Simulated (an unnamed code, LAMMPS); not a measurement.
# Which site? a vacancy of O in glassy CaAl2Si6O16 (125 atoms)

Aim: make a vacancy of O at several sites of glassy CaAl2Si6O16 (125 atoms), relax each, and compare their energies.

Main program and level: unnamed code; Kohn-Sham DFT, PBEsol, PAW (set soft_2), plane waves.

### Step 1. Set-up

The cell holds 125 atoms: 10 Al, 5 Ca, 80 O and 30 Si. Cell: a = 11.726 Å, b = 11.726 Å, c = 11.726 Å, α = 90.0°, β = 90.0°, γ = 90.0°. 125 atoms (10 Al, 5 Ca, 80 O, 30 Si) placed at random at 2.61 g/cm³, melted at 4500 K for 20 ps at fixed volume with the Morse and Coulomb pair potential with partial charges (Pedone, Malavasi, Menziani, Cormack and Segre, J. Phys. Chem. B 110, 11780 (2006)). Quenched from 4500 K to 300 K at 10 K/ps and fixed volume, held 20 ps at zero pressure.

Limits known from the start: The quench rate of 10 K/ps is orders of magnitude faster than experiment, which tends to freeze in extra defects. The starting topology of bonds comes from the classical model, and needn't be the one that DFT or experiment would give. The Brillouin zone is sampled at Γ only, in a cell whose shortest periodic width is 12 Å.

### Step 2. Single point at the start

The forces at the start show how far the geometry lies from a minimum of this functional.

File input.yaml:

```yaml
crystal:
  lattice:
    - [11.72554, 0.0, 0.0]
    - [0.0, 11.72554, 0.0]
    - [0.0, 0.0, 11.72554]
  atoms:
    - { symbol: Al, position: [0.76085, 0.10035, 0.12857] }
    - { symbol: Al, position: [0.00569, 0.9103, 0.93027] }
    - { symbol: Al, position: [0.98904, 0.31909, 0.7613] }
    - { symbol: Al, position: [0.62831, 0.0934, 0.70774] }
    - { symbol: Al, position: [0.47951, 0.76032, 0.54974] }
    - { symbol: Al, position: [0.38191, 0.25031, 0.50496] }
    - { symbol: Al, position: [0.46913, 0.75401, 0.19727] }
    - { symbol: Al, position: [0.10916, 0.97727, 0.41036] }
    - { symbol: Al, position: [0.62325, 0.53986, 0.27877] }
    - { symbol: Al, position: [0.29502, 0.97289, 0.2115] }
    - { symbol: Ca, position: [0.03524, 0.05693, 0.70965] }
    - { symbol: Ca, position: [0.86949, 0.65821, 0.10264] }
    - { symbol: Ca, position: [0.67912, 0.78198, 0.34065] }
    - { symbol: Ca, position: [0.70604, 0.32885, 0.90317] }
    - { symbol: Ca, position: [0.96337, 0.92637, 0.18447] }
    - { symbol: O, position: [0.40918, 0.04969, 0.19673] }
    - { symbol: O, position: [0.68572, 0.77395, 0.98902] }
    - { symbol: O, position: [0.31056, 0.80523, 0.88333] }
    - { symbol: O, position: [0.4155, 0.34758, 0.04116] }
    - { symbol: O, position: [0.34833, 0.75957, 0.48068] }
    - { symbol: O, position: [0.13235, 0.96893, 0.88287] }
    - { symbol: O, position: [0.92491, 0.90875, 0.80341] }
    - { symbol: O, position: [0.86634, 0.26652, 0.4035] }
    - { symbol: O, position: [0.5141, 0.03474, 0.78307] }
    - { symbol: O, position: [0.39058, 0.59432, 0.88818] }
    - { symbol: O, position: [0.19462, 0.04918, 0.30649] }
    - { symbol: O, position: [0.94697, 0.1924, 0.8419] }
    - { symbol: O, position: [0.40795, 0.72402, 0.06604] }
    - { symbol: O, position: [0.21328, 0.15861, 0.71151] }
    - { symbol: O, position: [0.86986, 0.0979, 0.54145] }
    - { symbol: O, position: [0.51871, 0.65549, 0.28828] }
    - { symbol: O, position: [0.05719, 0.5659, 0.16961] }
    [... 87 atom lines left out ...]
    - { symbol: Si, position: [0.26778, 0.05387, 0.6268] }
    - { symbol: Si, position: [0.28315, 0.50736, 0.33841] }
    - { symbol: Si, position: [0.81102, 0.90266, 0.73124] }
    - { symbol: Si, position: [0.1892, 0.19879, 0.31454] }
    - { symbol: Si, position: [0.11271, 0.54728, 0.04127] }
    - { symbol: Si, position: [0.92768, 0.54709, 0.84501] }
kpoints:
  mp_grid: { grid: [1, 1, 1] }
hamiltonian:
  xc: pbesol
scf:
  occupations: { method: fixed }
output:
  forces: true
```

The run is started by

```bash
dft run input.yaml --threads 4 --pin off --max-ram 8192MiB --backend cpu --events-out ev --progress --plain --runs-dir out
```

Numbers of over 12 decimals in the logs are rounded to 6 here.

Output:

```text
[...]
Pseudopotentials: kind: paw
Pseudopotential: Al, paw, valence charge 3, recommended cutoff 420 eV (normal), Al.paw
Pseudopotential: Ca, paw, valence charge 10, recommended cutoff 420 eV (normal), Ca.paw
Pseudopotential: O, paw, valence charge 6, recommended cutoff 420 eV (normal), O.paw
Pseudopotential: Si, paw, valence charge 4, recommended cutoff 420 eV (normal), Si.paw
[... 3 lines on functional and potentials left out ...]
Crystal: 125 atoms, lattice volume = 1612.124 Å³
Basis set: ecut = 420 eV, 31439 PW (Γ), exchange–correlation on 160×160×160 points (8 copies of the dense FFT grid, shifted against one another)
Bands: 465, of which v1, the nominal top of the filled ones, is band 340 counted from 1 (339 counted from 0)
Symmetry: 1 space group operations
Space group: P1 (ITA 1), of the structure as read, at distance tolerance 1.2e-4 Å
k-points: 1
[... 13 lines on functional and potentials left out ...]
Initial density: superposition of atomic densities (neutral atoms: chi_scale 0, normalization atom), corrected by the library's trained network
Initial wavefunctions: pseudopotential atomic-orbital guess
[...]
SCF iter   1: F=—  HF=-77868.814463 eV  |F-HF|=—  |Δ(HF+E_count)|=         —  Δρ=1.20e-2  dr2=1.87e0  ethr=1.77e-3  ⟨swp⟩=8.0  Hψ=1658  notcnv=0  defer=122
preconditioner: auto → Resta (q_TF=auto, 2.363 Å⁻¹)  ε∞=3.2  [insulator: Δε(μ)=2.909 eV  Ē_g=16.274 eV  n_scr=364 (ndim 8)  ℏωp=23.9 eV  f_vac=0.119  ε∞_Penn≈3.2]
SCF iter   2: F=—  HF=-77868.291012 eV  |F-HF|=—  |Δ(HF+E_count)|=   5.23e-1  Δρ=2.00e-3  dr2=5.81e-2  ethr=2.75e-4  ⟨swp⟩=2.0  Hψ=715  notcnv=0  defer=123
SCF iter   3: F=—  HF=-77868.286149 eV  |F-HF|=—  |Δ(HF+E_count)|=   4.86e-3  Δρ=9.32e-4  dr2=2.04e-2  ethr=8.55e-6  ⟨swp⟩=6.0  Hψ=595  notcnv=0  defer=104
automatic band count: iteration 3 solves 446 bands in place of 465: the levels show a gap, and the empty bands left out lie too high to hold charge; the band table lists the bands solved (type scf.n_extra_bands for more)
SCF iter   4: F=—  HF=-77868.286512 eV  |F-HF|=—  |Δ(HF+E_count)|=   3.63e-4  Δρ=8.54e-4  dr2=1.15e-2  ethr=3.00e-6  ⟨swp⟩=5.0  Hψ=596  notcnv=0  defer=104
SCF iter   5: F=—  HF=-77868.284252 eV  |F-HF|=—  |Δ(HF+E_count)|=   2.26e-3  Δρ=1.37e-4  dr2=4.76e-4  ethr=1.70e-6  ⟨swp⟩=4.0  Hψ=594  notcnv=0  defer=104
[...]
SCF iter   9: F=—  HF=-77868.284107 eV  |F-HF|=—  |Δ(HF+E_count)|=   1.45e-6  Δρ=5.53e-6  dr2=4.64e-7  ethr=3.24e-10  ⟨swp⟩=3.0  Hψ=681  notcnv=0  defer=104
SCF iter  10: F=-77868.284108 eV  HF=-77868.284108 eV  |F-HF|=8.70e-8  |Δ(HF+E_count)|=   4.22e-7  Δρ=1.60e-6  dr2=5.51e-8  ethr=1.47e-11  ⟨swp⟩=5.0  Hψ=1465  notcnv=0
SCF 1 converged in 10 iterations: F = -77868.284108 eV  dr2 = 5.51e-8
[...]
SCF converged after 10 iterations
Free energy (F): -77868.284108 eV
Harris-Foulkes:  -77868.284108 eV  (|F-HF|=8.70e-8)
Internal energy: -77868.284108 eV  (E = F + TS)
E sigma→0 (E₀):  -77868.284108 eV
Fermi energy:    4.688820 eV
--- Per-component energies (eV) ---
[...]
Σ components = -77868.284108   (vs F -77868.284108, Δ=0.00e0)
--- Forces (eV/Å), atoms counted from 1 ---
  atom   1  Al    -0.46445042     0.67743839     0.14136308
  atom   2  Al    -1.27020702     0.00811861     0.33204945
  atom   3  Al    -0.20733249    -1.08842968     1.08572096
  atom   4  Al    -1.06856182     0.08624070     0.67345243
[...]
atom 125  Si     1.65597091     1.17987441     0.98046790
  max |Σ_I F_I| component: 2.56e-4 eV/Å
```

The job ended after 20 s (4 threads of Arm Neoverse V1, shared host; peak memory 2.1 GiB).

The column dr2 measures how far the density is from self-consistency, as an energy; F and HF (Harris–Foulkes) agree once it is small.

The r.m.s. force at the start is 1.3 eV/Å.

### Step 3. Relaxation

With the cell held, the atoms are moved downhill towards a nearby minimum.

File input.yaml:

```yaml
crystal:
  lattice:
    - [11.72554, 0.0, 0.0]
    - [0.0, 11.72554, 0.0]
    - [0.0, 0.0, 11.72554]
  atoms:
    [... the 125 atom lines of step 2 ...]
kpoints:
  mp_grid: { grid: [1, 1, 1] }
hamiltonian:
  xc: pbesol
scf:
  occupations: { method: fixed }
output:
  forces: true
relax:
  f_tol: 0.05
  max_steps: 120
```

Output:

```text
[...]
Crystal: 125 atoms, lattice volume = 1612.124 Å³
Basis set: ecut = 420 eV, 31439 PW (Γ), exchange–correlation on 160×160×160 points (8 copies of the dense FFT grid, shifted against one another)
Bands: 465, of which v1, the nominal top of the filled ones, is band 340 counted from 1 (339 counted from 0)
Symmetry: 1 space group operations
[...]
k-points: 1
[...]
SCF iter   1: F=—  HF=-77868.814461 eV  |F-HF|=—  |Δ(HF+E_count)|=         —  Δρ=1.20e-2  dr2=1.87e0  ethr=1.77e-3  ⟨swp⟩=8.0  Hψ=1658  notcnv=0  defer=122
[...]
SCF iter   7: F=-77868.284105 eV  HF=-77868.284094 eV  |F-HF|=1.12e-5  |Δ(HF+E_count)|=   4.57e-6  Δρ=1.97e-5  dr2=7.85e-6  ethr=9.19e-9  ⟨swp⟩=2.0  Hψ=1380  notcnv=0
SCF 1 converged in 7 iterations: F = -77868.284105 eV  dr2 = 7.85e-6
[...]
relax step   1: F+E_penalty+E_count = -77868.28410512 eV  Δ(F+E_penalty+E_count) = +0.000e0 eV  max|allowed force component| = 5.154e0 eV/Å  Δτ_max = 0.0000 Å  (7 SCF iters, dr2 threshold 6.25e-5 eV, accepted)
[... from here on, the SCF cycles and remarks between the steps are left out ...]
relax step   2: F+E_penalty+E_count = -77872.57096059 eV  Δ(F+E_penalty+E_count) = -4.287e0 eV  max|allowed force component| = 3.274e0 eV/Å  Δτ_max = 0.1963 Å  (7 SCF iters, dr2 threshold 1.00e-4 eV, accepted)
relax step   3: F+E_penalty+E_count = -77876.02167081 eV  Δ(F+E_penalty+E_count) = -3.451e0 eV  max|allowed force component| = 1.250e0 eV/Å  Δτ_max = 0.1948 Å  (7 SCF iters, dr2 threshold 1.00e-4 eV, accepted)
relax step   4: F+E_penalty+E_count = -77876.69983756 eV  Δ(F+E_penalty+E_count) = -6.782e-1 eV  max|allowed force component| = 5.683e-1 eV/Å  Δτ_max = 0.2000 Å  (7 SCF iters, dr2 threshold 1.00e-4 eV, accepted)
relax step   5: F+E_penalty+E_count = -77876.85271284 eV  Δ(F+E_penalty+E_count) = -1.529e-1 eV  max|allowed force component| = 5.307e-1 eV/Å  Δτ_max = 0.2000 Å  (7 SCF iters, dr2 threshold 4.71e-5 eV, accepted)
relax step   6: F+E_penalty+E_count = -77876.98152176 eV  Δ(F+E_penalty+E_count) = -1.288e-1 eV  max|allowed force component| = 3.044e-1 eV/Å  Δτ_max = 0.0954 Å  (6 SCF iters, dr2 threshold 5.82e-5 eV, accepted)
relax step   7: F+E_penalty+E_count = -77877.09470060 eV  Δ(F+E_penalty+E_count) = -1.132e-1 eV  max|allowed force component| = 2.810e-1 eV/Å  Δτ_max = 0.2000 Å  (7 SCF iters, dr2 threshold 3.05e-5 eV, accepted)
relax step   8: F+E_penalty+E_count = -77877.13238724 eV  Δ(F+E_penalty+E_count) = -3.769e-2 eV  max|allowed force component| = 1.402e-1 eV/Å  Δτ_max = 0.0780 Å  (6 SCF iters, dr2 threshold 2.60e-5 eV, accepted)
relax step   9: F+E_penalty+E_count = -77877.17198850 eV  Δ(F+E_penalty+E_count) = -3.960e-2 eV  max|allowed force component| = 1.343e-1 eV/Å  Δτ_max = 0.2000 Å  (8 SCF iters, dr2 threshold 4.89e-6 eV, accepted)
relax step  10: F+E_penalty+E_count = -77877.17929457 eV  Δ(F+E_penalty+E_count) = -7.306e-3 eV  max|allowed force component| = 4.210e-1 eV/Å  Δτ_max = 0.1362 Å  (7 SCF iters, dr2 threshold 4.48e-6 eV, accepted)
relax step  11: F+E_penalty+E_count = -77877.20527549 eV  Δ(F+E_penalty+E_count) = -2.598e-2 eV  max|allowed force component| = 1.132e-1 eV/Å  Δτ_max = 0.1295 Å  (6 SCF iters, dr2 threshold 1.00e-4 eV, accepted)
relax step  12: F+E_penalty+E_count = -77877.21368121 eV  Δ(F+E_penalty+E_count) = -8.406e-3 eV  max|allowed force component| = 1.003e-1 eV/Å  Δτ_max = 0.0324 Å  (8 SCF iters, accepted)
relax step  13: F+E_penalty+E_count = -77877.21073095 eV  Δ(F+E_penalty+E_count) = +2.950e-3 eV  max|allowed force component| = 1.545e-1 eV/Å  Δτ_max = 0.0645 Å  (9 SCF iters, rejected (line search))
relax step  14: F+E_penalty+E_count = -77877.21745146 eV  Δ(F+E_penalty+E_count) = -3.770e-3 eV  max|allowed force component| = 3.684e-2 eV/Å  Δτ_max = 0.0317 Å  (8 SCF iters, accepted)
SCF converged after 8 iterations
Free energy (F): -77877.217451 eV
[...]
Internal energy: -77877.217451 eV  (E = F + TS)
E sigma→0 (E₀):  -77877.217451 eV
Fermi energy:    4.345079 eV
[...]
Σ components = -77877.217451   (vs F -77877.217451, Δ=0.00e0)
--- Forces (eV/Å), atoms counted from 1 ---
  atom   1  Al     0.01720785    -0.00620884     0.02970028
  atom   2  Al     0.00254300     0.00095852    -0.01467615
  atom   3  Al    -0.00541162    -0.00609452    -0.00436626
  atom   4  Al    -0.00428202    -0.00194778    -0.00490355
[...]
atom 125  Si     0.00226231     0.00292554    -0.00762106
  max |Σ_I F_I| component: 1.57e-4 eV/Å
--- Relaxed structure (14 steps of the walk, 13 accepted, 0 SCFs on fresh bases) ---
  F+E_penalty+E_count = -77877.21745146 eV   max|allowed force component| = 3.684e-2 eV/Å
  atoms:
    - { symbol: Al, position: [0.754985, 0.124100, 0.126872] }
    - { symbol: Al, position: [0.00127672, 0.917151, 0.946453] }
    - { symbol: Al, position: [0.972522, 0.319857, 0.757960] }
    - { symbol: Al, position: [0.631310, 0.086796, 0.709733] }
[...]
- { symbol: Si, position: [0.926868, 0.554681, 0.846202] }
```

The job ended after 3.8 min (4 threads; peak memory 2 GiB).

The relaxation converged after 14 steps, 8.93 eV below its start, with a largest force component of 0.037 eV/Å.

### Step 4. Single point at the relaxed geometry

The electronic structure is read at the final geometry, in a run of its own.

File input.yaml:

```yaml
crystal:
  lattice:
    - [11.72554, 0.0, 0.0]
    - [0.0, 11.72554, 0.0]
    - [0.0, 0.0, 11.72554]
  atoms:
    - { symbol: Al, position: [0.75498, 0.1241, 0.12687] }
    - { symbol: Al, position: [0.00128, 0.91715, 0.94645] }
    - { symbol: Al, position: [0.97252, 0.31986, 0.75796] }
    - { symbol: Al, position: [0.63131, 0.0868, 0.70973] }
    - { symbol: Al, position: [0.48768, 0.75733, 0.5488] }
    - { symbol: Al, position: [0.36765, 0.2477, 0.51508] }
    [... 113 atom lines left out ...]
    - { symbol: Si, position: [0.25588, 0.0539, 0.63709] }
    - { symbol: Si, position: [0.27686, 0.5091, 0.34722] }
    - { symbol: Si, position: [0.8156, 0.90131, 0.73685] }
    - { symbol: Si, position: [0.19446, 0.1929, 0.31384] }
    - { symbol: Si, position: [0.11254, 0.53292, 0.04245] }
    - { symbol: Si, position: [0.92687, 0.55468, 0.8462] }
kpoints:
  mp_grid: { grid: [1, 1, 1] }
hamiltonian:
  xc: pbesol
scf:
  occupations: { method: fixed }
output:
  forces: true
  stress: true
  populations: true
  dos:
    method: { smearing: { sigma: 0.15 } }
    de: 0.1
    projected: { site_lists: { Al: [Al], Ca: [Ca], O: [O], Si: [Si] } }
  eigenvalues: true
  write_density: true
  write_potential: true
  volumetric_format: npy
```

Output:

```text
[...]
Crystal: 125 atoms, lattice volume = 1612.124 Å³
Basis set: ecut = 420 eV, 31439 PW (Γ), exchange–correlation on 160×160×160 points (8 copies of the dense FFT grid, shifted against one another)
Bands: 465, of which v1, the nominal top of the filled ones, is band 340 counted from 1 (339 counted from 0)
Symmetry: 1 space group operations
[...]
k-points: 1
[...]
SCF iter   1: F=—  HF=-77877.746017 eV  |F-HF|=—  |Δ(HF+E_count)|=         —  Δρ=1.21e-2  dr2=1.87e0  ethr=1.77e-3  ⟨swp⟩=5.0  Hψ=1838  notcnv=0  defer=123
[...]
SCF iter  10: F=-77877.217451 eV  HF=-77877.217451 eV  |F-HF|=2.71e-8  |Δ(HF+E_count)|=   9.45e-8  Δρ=1.21e-6  dr2=2.62e-8  ethr=1.47e-11  ⟨swp⟩=23.0  Hψ=4897  notcnv=0
SCF 1 converged in 10 iterations: F = -77877.217451 eV  dr2 = 2.62e-8
[...]
SCF converged after 10 iterations
Free energy (F): -77877.217451 eV
[...]
Internal energy: -77877.217451 eV  (E = F + TS)
E sigma→0 (E₀):  -77877.217451 eV
Fermi energy:    4.344893 eV
[...]
--- Forces (eV/Å), atoms counted from 1 ---
  atom   1  Al     0.01786299    -0.00629962     0.03000414
  atom   2  Al     0.00105293     0.00080290    -0.01332590
  atom   3  Al    -0.00527082    -0.00721517    -0.00409912
  atom   4  Al    -0.00565169    -0.00351305    -0.00336862
  atom   5  Al     0.00504949    -0.01203397     0.00768651
  atom   6  Al    -0.00311143     0.00639390    -0.00640445
  atom   7  Al     0.00617391    -0.00731772     0.00046559
  atom   8  Al    -0.00277983     0.00369945     0.00446949
  atom   9  Al    -0.00168862     0.03811459     0.02395336
  atom  10  Al    -0.00264080     0.00246443     0.01222832
  atom  11  Ca     0.01650634     0.02114043     0.00177271
  atom  12  Ca    -0.02106366    -0.00419426     0.01906400
  atom  13  Ca     0.00226242    -0.01621054    -0.02144512
  atom  14  Ca    -0.00102207    -0.00497621    -0.00457499
[...]
atom 124  Si     0.00086986     0.01456844     0.00158079
  atom 125  Si     0.00088451     0.00354308    -0.00781952
  max |Σ_I F_I| component: 1.92e-4 eV/Å
--- Stress (GPa, compression-positive) ---
       -1.086672      -0.393009      -1.417080
       -0.393007      -1.373690       0.554506
       -1.417075       0.554505       0.520781
  P = ⅓ Tr σ = -0.6465 GPa (-6.465 kbar)
--- Band table (eV) ---
[...]
--- Löwdin populations: 125 sites ---
  site symbol       q [e]
     0     Al      1.6873
     1     Al      1.7627
     2     Al      1.6934
[...]
124     Si      2.2775
  spilling = 0.012967 (of n_electrons = 680.000000)
```

Run time: 40 s. Hardware: 4 threads; peak memory 2.3 GiB.

Numbers from this run:

```yaml
free_energy: -77877.2175 eV
free_energy_per_atom: -623.0177 eV/atom
scf_cycles: 10
pressure: -0.6465 GPa
r_m_s_force_component: 0.00855 eV/Å
longest_force: 0.04505 eV/Å
fermi_energy: 4.345 eV
spacing_of_highest_filled_and_lowest_empty_level: 3.449 eV
spilling_of_the_projection: 0.01297
```

[end of part 1 of 3]

[Logs are printed without paths, hosts, clocks, repeated set-up lines and the standing remarks that a program may print on its own settings, such as how far it seeks lower states.]

[Hosts, paths, dates, database ids (printed as entryN), source tags and the programs' standing remarks are cut or masked in the printed files.]
